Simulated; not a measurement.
# MgO (Periclase, Fm-3m): modes against uniaxial strain along [001], part 2 of 2

Wanted: the shifts of the zone-centre modes of MgO (Periclase, Fm-3m) with strain.

DFT LDA, scalar-relativistic, plane waves, PAW; PAW set soft_1.

So far, highest optical mode at the zone centre (no LO-TO term) (cm⁻¹): step 4 (modes at rest) 407; step 6 (strain 4 %) 439.

The database entry behind the starting cell differs from later determinations by our own check (about 0.1 % long), so it need not match the best structure at ambient conditions.

## 7. A member of the series: uniaxial strain of -4 % along [001] (continued)

Relaxation path:

| step | energy less that of the first step (eV) | largest force component (eV/Å) | pressure (GPa) | volume (Å³) |
| --- | --- | --- | --- | --- |
| 1 | 0.0000 | 0.0000 | 5.68 | 17.54 |
| 2 | -0.0001 | 0.0000 | 5.37 | 17.57 |
| 3 | 0.0000 | 0.0000 | 4.77 | 17.63 |
| 4* | -0.0003 | 0.0000 | 4.80 | 17.63 |
| 5 | -0.0003 | 0.0000 | 4.77 | 17.63 |
| 6* | -0.0003 | 0.0000 | 4.77 | 17.63 |

Relaxation steps marked * repeat the geometry before them on a plane-wave basis chosen anew for their cell, so energy and pressure can jump there.

Forces are held to the 16 operations that the run works with; a distortion that breaks them can't arise in this run.

| conventional cell, symmetrised | before | after | change |
| --- | --- | --- | --- |
| a (Å) | 2.963 | 2.971 | +0.3 % |
| b (Å) | 2.963 | 2.971 | +0.3 % |
| c (Å) | 3.994 | 3.994 | +0.0 % |
| volume (Å³/atom) | 8.77 | 8.82 | +0.5 % |

The relaxed structure:

```cif
data_structure
_symmetry_space_group_name_H-M 'P 1'
_symmetry_Int_Tables_number 1
_cell_length_a 2.8988
_cell_length_b 2.8988
_cell_length_c 2.9713
_cell_angle_alpha 59.168
_cell_angle_beta 59.168
_cell_angle_gamma 61.663
_cell_volume 17.63
loop_
_atom_site_label
_atom_site_type_symbol
_atom_site_fract_x
_atom_site_fract_y
_atom_site_fract_z
_atom_site_occupancy
O1 O 0.50000 0.50000 0.50000 1
Mg2 Mg 0.00000 0.00000 0.00000 1
```

This step gave:

```yaml
pressure: 4.768 GPa
gap_on_the_k_mesh: 5.185 eV
volume_per_atom: 8.816 Å³
```

The forces vanish by symmetry.

## 8. Zone-centre modes of the member: uniaxial strain of -4 % along [001]

The zone-centre modes follow for uniaxial strain of -4 % along [001], with the response to a field.

Contents of input.yaml:

```yaml
crystal:
  lattice:
    - [0.0, 2.1010512763, 1.9971100823]
    - [2.1010512763, 0.0, 1.9971100823]
    - [2.1010512763, 2.1010512763, 0.0]
  atoms:
    - { symbol: O, position: [0.5, 0.5, 0.5] }
    - { symbol: Mg, position: [0.0, 0.0, 0.0] }
kpoints:
  mp_grid: { grid: [12, 12, 12] }
hamiltonian:
  xc: lda
  pseudopotentials: { kind: paw, paw: { folder: soft_1 }, xc_functional: pbe }
scf:
  occupations: { method: fixed }
output:
  eigenvalues: true
phonons:
  method: dfpt
  dielectric: true
  rigid_motions: translations
```

Started as:

```bash
dft run input.yaml --threads 4 --pin off --max-ram 10240MiB --backend cpu --events-out ev --progress --plain --runs-dir out
```

Elapsed: 13 s, on 4 threads of Arm Neoverse V2, shared host; peak memory 0.57 GiB.

Numbers from this step:

```yaml
sum_rule_residual_before_enforcement: 2.93e-4 eV/Å²
miss_of_the_charge_sum_rule: 1.44e-5 e
highest_optical_mode_at_the_zone_centre_no_lo_to_term: 550.1 cm⁻¹
lowest_optical_zone_centre_mode: 363.5 cm⁻¹
mean_high_frequency_dielectric_constant: 3.162
largest_born_charge_third_of_the_trace: -1.958 e
mean_static_dielectric_constant: 10.04
top_of_the_zone_centre_spectrum_with_the_field: 805.6 cm⁻¹
```

Without the LO-TO term. Patterns of degenerate modes are one choice out of their space. Modes at Γ, with each element's share of the kinetic energy:

| mode | frequency (cm⁻¹) | symmetry | O % | Mg % |
| --- | --- | --- | --- | --- |
| 1 | 0.0 | acoustic | 40 | 60 |
| 2 | 0.0 | acoustic | 40 | 60 |
| 3 | 0.0 | acoustic | 40 | 60 |
| 4 | 363.5 | Eu | 60 | 40 |
| 5 | 363.5 | Eu | 60 | 40 |
| 6 | 550.1 | A2u | 60 | 40 |

Displacements in mode 5 (363.5 cm⁻¹), the largest set to 1:
```
O1   0.00  1.00  0.00
Mg2  0.00 -0.66  0.00
```

Displacements in mode 6 (550.1 cm⁻¹), the largest set to 1:
```
O1   0.00  0.00  1.00
Mg2  0.00  0.00 -0.66
```

Transverse modes. Infrared lines, with heights relative to the strongest:

| position (cm⁻¹) | label | relative intensity |
| --- | --- | --- |
| 364 | Eu | 100 |
| 550 | A2u | 47 |

Without the LO-TO term the lowest optical mode is real, 364 cm⁻¹, and the highest lies at 550.1 cm⁻¹.

For the highest optical mode at the zone centre (no LO-TO term), step 4 gave 407 cm⁻¹; this run, with strain -4 %, gives 550 cm⁻¹ (+35 %).

## 9. All members side by side

The members are set side by side, also those not shown above.

Stress is positive in compression; energies are extrapolated to zero smearing, and E0 is that at rest; the axis is the direction of the strain; the edges not held and the atoms are relaxed in each cell. State of the crystal along the series:

| strain (%) | stress along the axis (GPa) | free strain along [100] (%) | free strain along [010] (%) | E - E0 (meV/atom) | gap on mesh (eV) | ε∞ along the axis | ε∞ across the axis, mean | ε0 along the axis | ε0 across the axis, mean | largest Born charge in size, a third of the trace (e) | top mode with the field, highest of q along x, y and z (cm⁻¹) |
| --- | --- | --- | --- | --- | --- | --- | --- | --- | --- | --- | --- |
| -4 | 14.3 | 0.9964 | 0.9964 | 14.99 | 5.185 | 3.086 | 3.2 | 6.618 | 11.75 | 1.958 | 805.6 |
| -3 | 10.09 | 0.7299 | 0.7299 | 8.052 | 5.153 | 3.11 | 3.195 | 7.208 | 11.13 | 1.961 | 780.6 |
| -2 | 6.33 | 0.4749 | 0.4749 | 3.388 | 5.116 | 3.134 | 3.191 | 7.912 | 10.61 | 1.963 | 757.1 |
| -1 | 2.977 | 0.2309 | 0.2309 | 0.7921 | 5.074 | 3.158 | 3.187 | 8.762 | 10.18 | 1.966 | 735.1 |
| 0 | -0.009545 | 0 | 0 | 0 | 5.029 | 3.183 | 3.183 | 9.804 | 9.804 | 1.968 | 714.4 |
| 1 | -2.644 | -0.2259 | -0.2259 | 0.735 | 4.956 | 3.208 | 3.179 | 11.1 | 9.476 | 1.97 | 718.1 |
| 2 | -4.98 | -0.4392 | -0.4392 | 2.859 | 4.881 | 3.233 | 3.176 | 12.75 | 9.191 | 1.972 | 721.5 |
| 3 | -7.038 | -0.6434 | -0.6434 | 6.214 | 4.805 | 3.257 | 3.173 | 14.91 | 8.94 | 1.974 | 724.6 |
| 4 | -8.846 | -0.8391 | -0.8391 | 10.63 | 4.729 | 3.282 | 3.17 | 17.81 | 8.715 | 1.976 | 727.5 |

Without the LO-TO term; optical modes are counted from below at rest and tracked from member to member by their patterns, and modes that stay within 0.3 cm⁻¹ of each other stand once; labels, where given, are those at rest; the edges not held and the atoms are relaxed in each cell. Optical modes along the series:

| strain (%) | optical mode 1 T1u, singlet (cm⁻¹) | optical mode 2 T1u, doublet (cm⁻¹) |
| --- | --- | --- |
| -4 | 550.1 | 363.5 |
| -3 | 512.7 | 375.9 |
| -2 | 476.5 | 387.3 |
| -1 | 441.3 | 397.6 |
| 0 | 407.1 | 407.1 |
| 1 | 373.6 | 416 |
| 2 | 340.8 | 424.1 |
| 3 | 308.5 | 431.7 |
| 4 | 276.5 | 438.8 |

Value and slope at zero strain of a cubic (a lower polynomial where under five rows exist) through the rows within 2 % of rest. Slopes at rest:

| mode | frequency (cm⁻¹) | shift per percent of strain (cm⁻¹) | shift per GPa of compressive stress (cm⁻¹) |
| --- | --- | --- | --- |
| optical mode 1 T1u, singlet | 407.1 | -33.83 | 12.06 |
| optical mode 2 T1u, doublet | 407.1 | 9.16 | -3.27 |

## 10. Results

| Item | Value |
| --- | --- |
| members | 9 |
| highest optical mode at the zone centre (no LO-TO term), at rest | 407.1 cm⁻¹ |
| Young’s modulus along [001] | 280 GPa |
| optical mode 1 T1u, singlet, shift per percent | -33.83 cm⁻¹ |
| optical mode 2 T1u, doublet, shift per percent | 9.16 cm⁻¹ |

**Reading.** The stress changes by 2.80 GPa for each percent, a Young’s modulus of 280 GPa along [001]. For each percent the free edge responds with -0.23 %. The strain lowers the symmetry: the level at 407.1 cm⁻¹ splits, into 550.1 and 363.5 cm⁻¹ at -4 %. The fastest shift in the table of slopes is -33.8 cm⁻¹ for each percent (optical mode 1 T1u, singlet), or 12.1 cm⁻¹ for each GPa of compressive stress. For small strain, the measured shift of a line that Raman or infrared light can see, divided by its slope, estimates the stress, if the state of stress is of this kind. For infrared-active modes these slopes hold for the transverse lines; longitudinal ones carry the field and shift otherwise. These are harmonic frequencies at zero temperature: anharmonic shifts, linewidths and thermal expansion are left out. The PAW files were made for PBE; the program adapts parts of them to the functional of the run, but their partial waves stay those of PBE, an approximation that was not tested in this session. Only the zone centre was solved, so an instability at another wavevector cannot show here.

[Logs are printed without paths, hosts, clocks, repeated set-up lines and the standing remarks that a program may print on its own settings, such as how far it seeks lower states.]

[Hosts, paths, dates, database ids (printed as entryN), source tags and the programs' standing remarks are cut or masked in the printed files.]
